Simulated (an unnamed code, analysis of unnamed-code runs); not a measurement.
# F_O under the (001) surface of Sr2SnO4: energy against depth, part 2 of 2

How does the energy of F_O change with depth under the (001) face of Sr2SnO4? Model: a cell of 56 host atoms with 1 O taken out and 1 F put in, a symmetric slab with vacuum.

unnamed code; plane-wave PAW DFT, PBE; a slab with vacuum, neutral defects.

So far. Step 2 (The clean slab): On a dense mesh the slab's energy differs by under 1 meV an atom, so the sampling is kept; the layers are compared at one sampling, where most of this error should cancel, which was not tested. Step 3 (Does the supercell reconstruct?): Atoms end at most 0.55 Å from the small cell's positions: the larger cell lets the slab distort, and the defects are built on the new structure.

### 4. The defect, layer by layer

Level of this step: plane-wave PAW DFT, PBE, periodic cell with vacuum; relaxation of a neutral defect in a slab (unnamed code).

Each layer's defect is relaxed from random displacements. Layer 1 is shown in full.

layer1_M1.relax/input.yaml

```yaml
crystal:
  lattice:
    - [8.128364, 0.0, 0.0]
    - [0.0, 8.128364, 0.0]
    - [0.0, 0.0, 23.0]
  atoms:
    - { symbol: Sr, position: [0.28381234, 0.26465877, 0.72350608] }
    - { symbol: Sr, position: [0.46674858, 0.48397424, 0.27606122] }
    - { symbol: Sr, position: [0.51247723, 0.50236495, 0.44388562] }
    - { symbol: Sr, position: [0.23813723, 0.24623609, 0.55567188] }
    - { symbol: Sn, position: [0.50653557, 0.50646171, 0.64078722] }
    - { symbol: Sn, position: [0.24404516, 0.24215152, 0.35877133] }
    - { symbol: O, position: [0.22835361, 0.27914687, 0.26955499] }
    - { symbol: F, position: [0.52223893, 0.46947576, 0.73000521] }
    - { symbol: O, position: [0.45647748, 0.25571668, 0.63033755] }
    - { symbol: O, position: [0.25636987, 0.55768377, 0.65075079] }
    - { symbol: O, position: [0.48850369, 0.53439428, 0.55006059] }
    - { symbol: O, position: [0.26211728, 0.21418678, 0.44949983] }
    - { symbol: O, position: [0.2940669, 0.49289971, 0.36923266] }
    - { symbol: O, position: [0.49422049, 0.1909285, 0.34881612] }
    - { symbol: Sr, position: [0.26559751, 0.78288594, 0.72350433] }
    - { symbol: Sr, position: [0.48497216, 0.96576958, 0.27605917] }
    - { symbol: Sr, position: [0.50334886, 1.01147828, 0.44388907] }
    - { symbol: Sr, position: [0.2472228, 0.73711495, 0.55567346] }
    - { symbol: Sn, position: [0.50741954, 1.00558114, 0.64079281] }
    - { symbol: Sn, position: [0.24314956, 0.7430364, 0.35876483] }
    - { symbol: O, position: [0.28020796, 0.72733006, 0.26955587] }
    - { symbol: O, position: [0.47037137, 1.02130874, 0.7300032] }
    - { symbol: O, position: [0.55866134, 0.75541734, 0.65075554] }
    - { symbol: O, position: [0.25667097, 0.95550449, 0.63032014] }
    - { symbol: O, position: [0.53537652, 0.9875513, 0.55006442] }
    - { symbol: O, position: [0.21524505, 0.7610946, 0.44950113] }
    - { symbol: O, position: [0.19191559, 0.9931941, 0.34880373] }
    - { symbol: O, position: [0.49391355, 0.79308867, 0.369232] }
    - { symbol: Sr, position: [0.76553935, 0.28283679, 0.72350917] }
    - { symbol: Sr, position: [0.98504977, 0.46569967, 0.27603552] }
    - { symbol: Sr, position: [1.00331619, 0.51150982, 0.44388652] }
    - { symbol: Sr, position: [0.74727244, 0.23715446, 0.55566951] }
    - { symbol: Sn, position: [1.00742041, 0.5055309, 0.64079093] }
    - { symbol: Sn, position: [0.74318148, 0.24305884, 0.35877183] }
    - { symbol: O, position: [0.78019249, 0.22735329, 0.26955659] }
    - { symbol: O, position: [0.97041906, 0.5211896, 0.73000919] }
    - { symbol: O, position: [1.05866738, 0.25536529, 0.65074333] }
    - { symbol: O, position: [0.7566666, 0.45550501, 0.63034506] }
    - { symbol: O, position: [1.03533512, 0.48746742, 0.55006129] }
    - { symbol: O, position: [0.7152647, 0.26111087, 0.44949995] }
    - { symbol: O, position: [0.69193472, 0.49322117, 0.3488238] }
    - { symbol: O, position: [0.99392271, 0.29310073, 0.3692284] }
    - { symbol: Sr, position: [0.78383799, 0.76453919, 0.72350474] }
    - { symbol: Sr, position: [0.96676971, 0.98401159, 0.27604723] }
    - { symbol: Sr, position: [1.01246107, 1.00232502, 0.44388985] }
    - { symbol: Sr, position: [0.73812644, 0.74630811, 0.55567222] }
    - { symbol: Sn, position: [1.00653164, 1.00642145, 0.64079098] }
    - { symbol: Sn, position: [0.74405783, 0.7421729, 0.35875555] }
    - { symbol: O, position: [0.72833012, 0.77920797, 0.26954472] }
    - { symbol: O, position: [1.02222169, 0.96938274, 0.73000287] }
    - { symbol: O, position: [0.95648011, 0.75566882, 0.63033789] }
    - { symbol: O, position: [0.75637232, 1.05769798, 0.65074409] }
    - { symbol: O, position: [0.98845851, 1.0343492, 0.55006098] }
    - { symbol: O, position: [0.76209698, 0.71432985, 0.44949548] }
    - { symbol: O, position: [0.79410923, 0.99292311, 0.36921212] }
    - { symbol: O, position: [0.99420594, 0.69093027, 0.3487929] }
basis:
  ecutwfc: 420
  xc_grid: 2
hamiltonian:
  xc: pbe
kpoints:
  mp_grid: { grid: [2, 2, 1] }
magnetization:
  spin_polarized: true
  initial_magnetization: 1
  spin_locking: { lock_magnetization: hard }
scf:
  occupations: { method: fermi_dirac, width: 0.01 }
  max_iter: 100
output:
  forces: true
relax:
  f_tol: 0.03
  max_steps: 90
  random_displacement: { amplitude: 0.05, seed: 3506 }
```

The run is started by

```bash
dft run input.yaml --threads 4 --pin off --max-ram 15073MiB --backend cpu --events-out ev --progress --plain --runs-dir out
```

Numbers of over 12 decimals in the logs are rounded to 6 here.

Log:

```text
[...]
Crystal: 56 atoms, lattice volume = 1519.617 Å³
Basis set: ecut = 420 eV, 29653 PW (Γ), exchange–correlation on 120×120×320 points (8 copies of the dense FFT grid, shifted against one another)
Bands: 289, of which v1, the nominal top of the filled ones, is band 233 counted from 1 (232 counted from 0)
Symmetry: 1 space group operations
k-points: 4
[...]
Starting moments: Σ|m| = 1 μB on 56 of 56 sites
[...]
SCF iter   1: F=—  HF=-123409.819928 eV  |F-HF|=—  |Δ(HF+E_count)|=         —  Δρ=5.50e-2 (↑5.45e-2 ↓5.50e-2)  dr2=2.18e2  dr2_m=1.65e-2  M=1.000 μB ∫|m|=1.061 μB  β_m=0.30  ethr=3.10e-3  ⟨swp⟩=10.8  Hψ=13410  notcnv=0  defer=221
[...]
spin=Collinear: Resta preconditioning applied to the charge; magnetization (m = ρ↑ − ρ↓) channel mixes plain (no charge-response kernel on spin).
SCF iter   2: F=—  HF=-123354.423472 eV  |F-HF|=—  |Δ(HF+E_count)|=    5.54e1  Δρ=1.85e-2 (↑1.79e-2 ↓1.85e-2)  dr2=2.94e1  dr2_m=1.46e-2  M=1.000 μB ∫|m|=1.062 μB  β_m=0.36  ethr=3.10e-3  ⟨swp⟩=3.9  Hψ=5219  notcnv=0  defer=395
[...]
SCF iter  11: F=-123347.209821 eV  HF=-123347.209824 eV  |F-HF|=3.01e-6  |Δ(HF+E_count)|=   8.37e-6  Δρ=1.31e-5 (↑1.31e-5 ↓1.19e-5)  dr2=8.38e-6  dr2_m=8.34e-8  M=1.000 μB ∫|m|=1.051 μB  ethr=4.84e-9  ⟨swp⟩=4.8  Hψ=7190  notcnv=0
SCF 1 converged in 11 iterations: F = -123347.209821 eV  dr2 = 8.38e-6
[...]
relax step   1: F+E_penalty+E_count = -123347.20982070 eV  Δ(F+E_penalty+E_count) = +0.000e0 eV  max|allowed force component| = 3.165e0 eV/Å  Δτ_max = 0.0000 Å  (11 SCF iters, dr2 threshold 2.25e-5 eV, accepted)
[...]
relax step   2: F+E_penalty+E_count = -123348.10156995 eV  Δ(F+E_penalty+E_count) = -8.917e-1 eV  max|allowed force component| = 7.794e-1 eV/Å  Δτ_max = 0.1949 Å  (9 SCF iters, dr2 threshold 1.00e-4 eV, accepted)
[...]
relax step   4: F+E_penalty+E_count = -123348.17196700 eV  Δ(F+E_penalty+E_count) = +1.682e-1 eV  max|allowed force component| = 7.177e-1 eV/Å  Δτ_max = 0.2000 Å  (11 SCF iters, dr2 threshold 3.43e-5 eV, rejected (line search))
[...]
relax step   6: F+E_penalty+E_count = -123348.39606825 eV  Δ(F+E_penalty+E_count) = +2.143e-3 eV  max|allowed force component| = 1.409e-1 eV/Å  Δτ_max = 0.1000 Å  (11 SCF iters, rejected (line search))
[...]
relax step   8: F+E_penalty+E_count = -123348.41172613 eV  Δ(F+E_penalty+E_count) = -2.362e-3 eV  max|allowed force component| = 1.780e-2 eV/Å  Δτ_max = 0.0408 Å  (10 SCF iters, accepted)
[...]
relax step   9: F+E_penalty+E_count = -123348.41189529 eV  Δ(F+E_penalty+E_count) = -1.692e-4 eV  max|allowed force component| = 2.910e-2 eV/Å  Δτ_max = 0.0102 Å  (8 SCF iters, accepted)
SCF converged after 8 iterations
Stability checked in part: among states of this total moment the steps that led to this state did not find it unstable. No probe was made; neither looks for a lower state of another moment (fixed_total_moment; see scf.lower_state_search)
Magnetization: 1.0000 μB (233.0000 up, 232.0000 down)
Absolute magnetization: 1.0324 μB (∫|ρ↑−ρ↓|, with the PAW one-centre terms)
[...]
Per-site moments (μB) at R_I (Å): [(0.00266026, 1.016840), (0.000965435, 1.026889), (0.00087169, 1.011189), [... 53 left out ...]
Free energy (F): -123348.411895 eV
[...]
Internal energy: -123348.411895 eV  (E = F + TS)
E sigma→0 (E₀):  -123348.411895 eV
Entropy (-TS):   -0.000000 eV (-0.000 meV/atom)
Fermi energy:    5.348580 (↑ 5.757316, ↓ 3.823192) eV
[...]
--- Forces (eV/Å), atoms counted from 1 ---
  atom   1  Sr    -0.00658108     0.01828908     0.00277900
  atom   2  Sr     0.00008855    -0.00027695    -0.00234774
  [... 2 atoms left out ...]
  atom   5  Sn    -0.00764096     0.00399905     0.01253990
  [... 2 atoms left out ...]
  atom   8  F     -0.00078230    -0.00264044     0.00483219
  atom   9  O     -0.00374409    -0.01358796     0.00623361
  atom  10  O      0.00429109     0.00226344    -0.00834093
  [... 4 atoms left out ...]
  atom  15  Sr    -0.00419964    -0.01261437    -0.00003364
  [... 7 atoms left out ...]
  atom  23  O     -0.00220269     0.00267810    -0.00476263
  [... 5 atoms left out ...]
  atom  29  Sr     0.00301283    -0.00370085     0.00524953
  [... 8 atoms left out ...]
  atom  38  O      0.00684832     0.00231117    -0.00085047
  [... 4 atoms left out ...]
  atom  43  Sr     0.00077377     0.00710333    -0.00195379
  [... 13 atoms left out ...]
  max |Σ_I F_I| component: 7.22e-5 eV/Å
--- Relaxed structure (9 steps of the walk, 7 accepted, 0 SCFs on fresh bases) ---
  F+E_penalty+E_count = -123348.41189529 eV   max|allowed force component| = 2.910e-2 eV/Å
  atoms:
    - { symbol: Sr, position: [0.273946, 0.258412, 0.724205] }
    - { symbol: Sr, position: [0.467075, 0.485403, 0.274204] }
    [... 2 atoms left out ...]
    - { symbol: Sn, position: [0.503217, 0.508361, 0.635353] }
    [... 2 atoms left out ...]
    - { symbol: F, position: [0.525047, 0.447878, 0.738739] }
    - { symbol: O, position: [0.452998, 0.258708, 0.632042] }
    - { symbol: O, position: [0.259324, 0.552177, 0.658222] }
    [... 4 atoms left out ...]
    - { symbol: Sr, position: [0.267648, 0.790955, 0.726740] }
    [... 7 atoms left out ...]
    - { symbol: O, position: [0.556655, 0.749849, 0.657346] }
    [... 5 atoms left out ...]
    - { symbol: Sr, position: [0.773997, 0.271856, 0.724398] }
    [... 8 atoms left out ...]
    - { symbol: O, position: [0.751466, 0.450953, 0.631885] }
    [... 4 atoms left out ...]
    - { symbol: Sr, position: [0.791014, 0.771117, 0.726822] }
    [... 13 atoms left out ...]
```

Elapsed: 14 min, on 4 threads of Arm Neoverse V1, shared host; peak memory 7.8 GiB; 54 min of CPU time.

The steps of the relaxation:

| step | energy less that of the first step (eV) | largest force component (eV/Å) |
| --- | --- | --- |
| 1 | 0.0000 | 3.1654 |
| 2 | -0.8917 | 0.7794 |
| 3 | -1.1303 | 0.7412 |
| 4 | -0.9621 | 0.7177 |
| 5 | -1.1884 | 0.1054 |
| 6 | -1.1862 | 0.1409 |
| 7 | -1.1995 | 0.0307 |
| 8 | -1.2019 | 0.0178 |
| 9 | -1.2021 | 0.0291 |

Relaxation steps 4, 6 were tried and not accepted.

The atoms that moved most (Å, from the sites as typed, ahead of the random displacement, the mean shift of all atoms taken out):

| atom | dx | dy | dz | length |
| --- | --- | --- | --- | --- |
| F8 | 0.025 | -0.177 | 0.199 | 0.267 |
| O10 | 0.026 | -0.046 | 0.170 | 0.178 |
| O23 | -0.014 | -0.046 | 0.150 | 0.157 |
| Sn5 | -0.025 | 0.014 | -0.127 | 0.130 |
| Sr29 | 0.071 | -0.090 | 0.018 | 0.116 |
| O11 | -0.044 | 0.083 | -0.061 | 0.112 |
| Sr43 | 0.061 | 0.052 | 0.074 | 0.109 |
| Sr15 | 0.019 | 0.064 | 0.072 | 0.099 |

Neighbours of F8 at the end:

| atom | distance (Å) |
| --- | --- |
| Sn5 | 2.435 |
| Sr29 | 2.500 |
| Sr1 | 2.579 |
| O9 | 2.955 |
| O10 | 2.969 |
| O38 | 3.070 |
| O23 | 3.098 |
| Sr43 | 3.414 |
| O22 | 3.459 |

All relaxations:

| layer | depth (Å) | moment (μB) | outcome | structures computed | largest displacement from the input (Å) | time |
| --- | --- | --- | --- | --- | --- | --- |
| 1 | 0.00 | 1 | converged | 9 | 0.27 | 14 min |
| 2 | 1.82 | 1 | converged | 11 | 0.24 | 19 min |
| 3 | 4.14 | 1 | converged | 9 | 0.27 | 11 min |

The relaxation ends 21 meV an atom lower than the displaced start, with a largest force component of 0.029 eV/Å.

### 5. Energies and states

Single points on the relaxed structures give the energies, all at one sampling, and show where the defect's states lie.

layer1_M1.point.pbe/input.yaml

```yaml
crystal:
  lattice:
    - [8.128364, 0.0, 0.0]
    - [0.0, 8.128364, 0.0]
    - [0.0, 0.0, 23.0]
  atoms:
    - { symbol: Sr, position: [0.27394574, 0.25841218, 0.72420491] }
    - { symbol: Sr, position: [0.46707468, 0.48540309, 0.27420403] }
[... 2 atom lines left out ...]
    - { symbol: Sn, position: [0.50321651, 0.50836103, 0.63535252] }
[... 2 atom lines left out ...]
    - { symbol: F, position: [0.52504668, 0.44787788, 0.73873931] }
[... 1 atom line left out ...]
    - { symbol: O, position: [0.25932377, 0.55217739, 0.65822228] }
[... 12 atom lines left out ...]
    - { symbol: O, position: [0.55665452, 0.74984947, 0.65734632] }
[... 5 atom lines left out ...]
    - { symbol: Sr, position: [0.77399679, 0.27185644, 0.72439847] }
[... 26 atom lines left out ...]
    - { symbol: O, position: [0.99403788, 0.690367, 0.34833727] }
basis:
  ecutwfc: 420
  xc_grid: 2
hamiltonian:
  xc: pbe
kpoints:
  mp_grid: { grid: [2, 2, 1] }
magnetization:
  spin_polarized: true
  initial_magnetization: 1
  spin_locking: { lock_magnetization: hard }
scf:
  occupations: { method: fermi_dirac, width: 0.01 }
  max_iter: 100
output:
  forces: true
  eigenvalues: true
  eigenstates: { localisation: true }
  populations: true
checkpoint:
  write: "../layer1_M1.point.pbe.run"
  compress: false
  write_wavefunctions: false
  write_every: 100000
```

Log:

```text
[...]
Crystal: 56 atoms, lattice volume = 1519.617 Å³
Basis set: ecut = 420 eV, 29653 PW (Γ), exchange–correlation on 120×120×320 points (8 copies of the dense FFT grid, shifted against one another)
Bands: 289, of which v1, the nominal top of the filled ones, is band 233 counted from 1 (232 counted from 0)
Symmetry: 1 space group operations
[...]
k-points: 4
[...]
Starting moments: Σ|m| = 1 μB on 56 of 56 sites
[...]
SCF iter   1: F=—  HF=-123410.893871 eV  |F-HF|=—  |Δ(HF+E_count)|=         —  Δρ=5.49e-2 (↑5.44e-2 ↓5.49e-2)  dr2=2.17e2  dr2_m=2.03e-2  M=1.000 μB ∫|m|=1.062 μB  β_m=0.30  ethr=3.10e-3  ⟨swp⟩=10.8  Hψ=13376  notcnv=0  defer=232
[...]
SCF iter  16: F=-123348.411895 eV  HF=-123348.411895 eV  |F-HF|=5.76e-9  |Δ(HF+E_count)|=   4.79e-8  Δρ=5.98e-7 (↑5.98e-7 ↓5.82e-7)  dr2=2.23e-8  dr2_m=2.31e-10  M=1.000 μB ∫|m|=1.057 μB  ethr=1.15e-11  ⟨swp⟩=5.5  Hψ=7418  notcnv=0
SCF 1 converged in 16 iterations: F = -123348.411895 eV  dr2 = 2.23e-8
[...]
SCF converged after 16 iterations
[...]
Magnetization: 1.0000 μB (233.0000 up, 232.0000 down)
Absolute magnetization: 1.0324 μB (∫|ρ↑−ρ↓|, with the PAW one-centre terms)
[...]
Per-site moments (μB) at R_I (Å): [(0.00265995, 1.016840), (0.000965421, 1.026889), (0.000871643, 1.011189), [... 53 left out ...]
Free energy (F): -123348.411895 eV
[...]
Internal energy: -123348.411895 eV  (E = F + TS)
E sigma→0 (E₀):  -123348.411895 eV
Entropy (-TS):   -0.000000 eV (-0.000 meV/atom)
Fermi energy:    5.348564 (↑ 5.757302, ↓ 3.823176) eV
[...]
--- Forces (eV/Å), atoms counted from 1 ---
  atom   1  Sr    -0.00657556     0.01828359     0.00279377
  atom   2  Sr     0.00007875    -0.00027365    -0.00235699
  [... 2 atoms left out ...]
  atom   5  Sn    -0.00762668     0.00399313     0.01250922
  [... 2 atoms left out ...]
  atom   8  F     -0.00080961    -0.00264053     0.00485638
  atom   9  O     -0.00375678    -0.01357678     0.00623773
  atom  10  O      0.00428170     0.00227605    -0.00831890
  [... 4 atoms left out ...]
  atom  15  Sr    -0.00418724    -0.01261354     0.00000709
  [... 7 atoms left out ...]
  atom  23  O     -0.00221905     0.00267932    -0.00475494
  [... 5 atoms left out ...]
  atom  29  Sr     0.00300743    -0.00370782     0.00526767
  [... 8 atoms left out ...]
  atom  38  O      0.00684831     0.00231385    -0.00085139
  [... 4 atoms left out ...]
  atom  43  Sr     0.00075708     0.00710618    -0.00191893
  [... 13 atoms left out ...]
  max |Σ_I F_I| component: 4.95e-5 eV/Å
--- Band table (eV; the first three rows and the last of 8) ---
[...]
[... further k-points left out ...]
--- Löwdin populations: 56 sites ---
  site symbol       q [e]    m [muB]
     0     Sr      8.2751     0.0537
     1     Sr      8.2580     0.0243
[...]
4     Sn     12.5496     0.0558
[...]
7      F      7.7024     0.0080
     8      O      6.9981     0.0188
     9      O      6.9903     0.0159
[...]
14     Sr      8.3301     0.1096
[...]
22      O      6.9914     0.0173
  [... 5 atoms left out ...]
    28     Sr      8.2570     0.0339
  [... 8 atoms left out ...]
    37      O      6.9968     0.0199
  [... 4 atoms left out ...]
    42     Sr      8.2974     0.0753
  [... 13 atoms left out ...]
  spilling = 0.012071 (of n_electrons = 465.000000)
```

The job ended after 3.3 min (4 threads; peak memory 8 GiB; 13 min of CPU time).

Reading the cycles: dr2 is the Hartree energy of the density residual (eV), the measure of convergence; HF is the Harris–Foulkes estimate of the energy, which meets the free energy F at convergence.

From eigenstates.tsv, first k-point; energies on the run's zero. The participation number counts the atoms that a state is spread over, of 56; bands count from 0.

| spin | band | energy (eV) | occupation | participation | largest share on | share |
| --- | --- | --- | --- | --- | --- | --- |
| down | 226 | 2.480 | 1.00 | 8.0 | O21 | 0.18 |
| down | 227 | 2.511 | 1.00 | 7.5 | O49 | 0.18 |
| down | 228 | 2.589 | 1.00 | 6.6 | O7 | 0.20 |
| down | 229 | 2.607 | 1.00 | 11.8 | O35 | 0.14 |
| down | 230 | 2.612 | 1.00 | 11.7 | O49 | 0.14 |
| down | 231 | 2.706 | 1.00 | 7.1 | O7 | 0.20 |
| down | 232 | 4.940 | 0.00 | 27.2 | F8 | 0.06 |
| down | 233 | 5.463 | 0.00 | 24.4 | O35 | 0.07 |
| down | 234 | 6.082 | 0.00 | 16.0 | F8 | 0.11 |
| down | 235 | 6.551 | 0.00 | 21.0 | O35 | 0.08 |
| down | 236 | 7.231 | 0.00 | 12.2 | F8 | 0.14 |
| up | 228 | 2.584 | 1.00 | 6.6 | O7 | 0.20 |
| up | 229 | 2.602 | 1.00 | 11.7 | O35 | 0.14 |
| up | 230 | 2.607 | 1.00 | 11.6 | O49 | 0.14 |
| up | 231 | 2.701 | 1.00 | 7.1 | O7 | 0.20 |
| up | 232 | 4.862 | 1.00 | 25.0 | F8 | 0.08 |
| up | 233 | 5.423 | 1.00 | 23.6 | O35 | 0.07 |
| up | 234 | 5.885 | 0.00 | 15.5 | F8 | 0.13 |
| up | 235 | 6.475 | 0.00 | 21.5 | O35 | 0.08 |
| up | 236 | 7.110 | 0.00 | 9.9 | Sr15 | 0.17 |
| up | 237 | 7.177 | 0.00 | 5.9 | Sr43 | 0.29 |
| up | 238 | 7.279 | 0.00 | 14.6 | Sr15 | 0.15 |

Valence electrons by atom (Löwdin), nearest atoms first, with the excess over far atoms of the same element, which can also hold differences between inequivalent host sites (the log counts sites from 0):

| atom | distance from the centre (Å) | electrons | excess |
| --- | --- | --- | --- |
| F8 | 0.27 | 7.702 | - |
| Sn5 | 2.21 | 12.550 | 0.011 |
| Sr29 | 2.60 | 8.257 | -0.007 |
| Sr1 | 2.65 | 8.275 | 0.011 |
| O10 | 2.78 | 6.990 | -0.082 |
| O23 | 2.84 | 6.991 | -0.081 |
| O9 | 2.89 | 6.998 | -0.075 |
| O38 | 2.93 | 6.997 | -0.076 |

The atoms' spheres hold 0.31 of the 1 μB, none over 0.03 μB.

Against the clean slab and O (O2 molecule) and F (F2 molecule):

| layer | depth (Å) | total moment (μB) | formation energy (eV) | against the deepest layer (eV) |
| --- | --- | --- | --- | --- |
| 1 | 0.00 | 1 | -0.40 | -0.28 |
| 2 | 1.82 | 1 | 0.41 | 0.53 |
| 3 | 4.14 | 1 | -0.12 | 0.00 |

### 6. Summary of results

```json
{
  "highest less deepest of the layers obtained (PBE)": "-0.28 eV",
  "layer of the lowest energy (PBE)": "1"
}
```

What this shows: Under PBE F_O is 0.28 eV lower in layer 1 than in layer 3, 4.1 Å down, so it segregates to the surface. At 600 K the Boltzmann factor between the best layer and the deepest is about 219 a site, entropy of vibration left out. The two deepest layers differ by 0.53 eV, so it has not levelled off: the slab is too thin, or the sites are unlike. In layer 1, 2 and 3 the held moment leaves filled levels above empty ones of the other spin, so that state is a constrained one and its energy an upper bound. The clean slab's gap at this sampling is 2.53 eV. Limits: neutral states alone; one site a layer, which need not be the same crystallographic site in every layer, at most four layers; one defect on one side of the slab, 8.1 Å from its images and with no dipole correction; the deepest layer of so thin a slab is not yet bulk, and the thickness was not varied; the in-plane lattice is the database's, not relaxed here; no adsorbates, no temperature.

[Logs are printed without paths, hosts, clocks, repeated set-up lines and the standing remarks that a program may print on its own settings, such as how far it seeks lower states.]

[Hosts, paths, dates, database ids (printed as entryN), source tags and the programs' standing remarks are cut or masked in the printed files.]

[Maps of the electrostatic potential energy from the unnamed code leave out the sawtooth potential of an applied field or a dipole correction, so their vacuum need not be flat.]
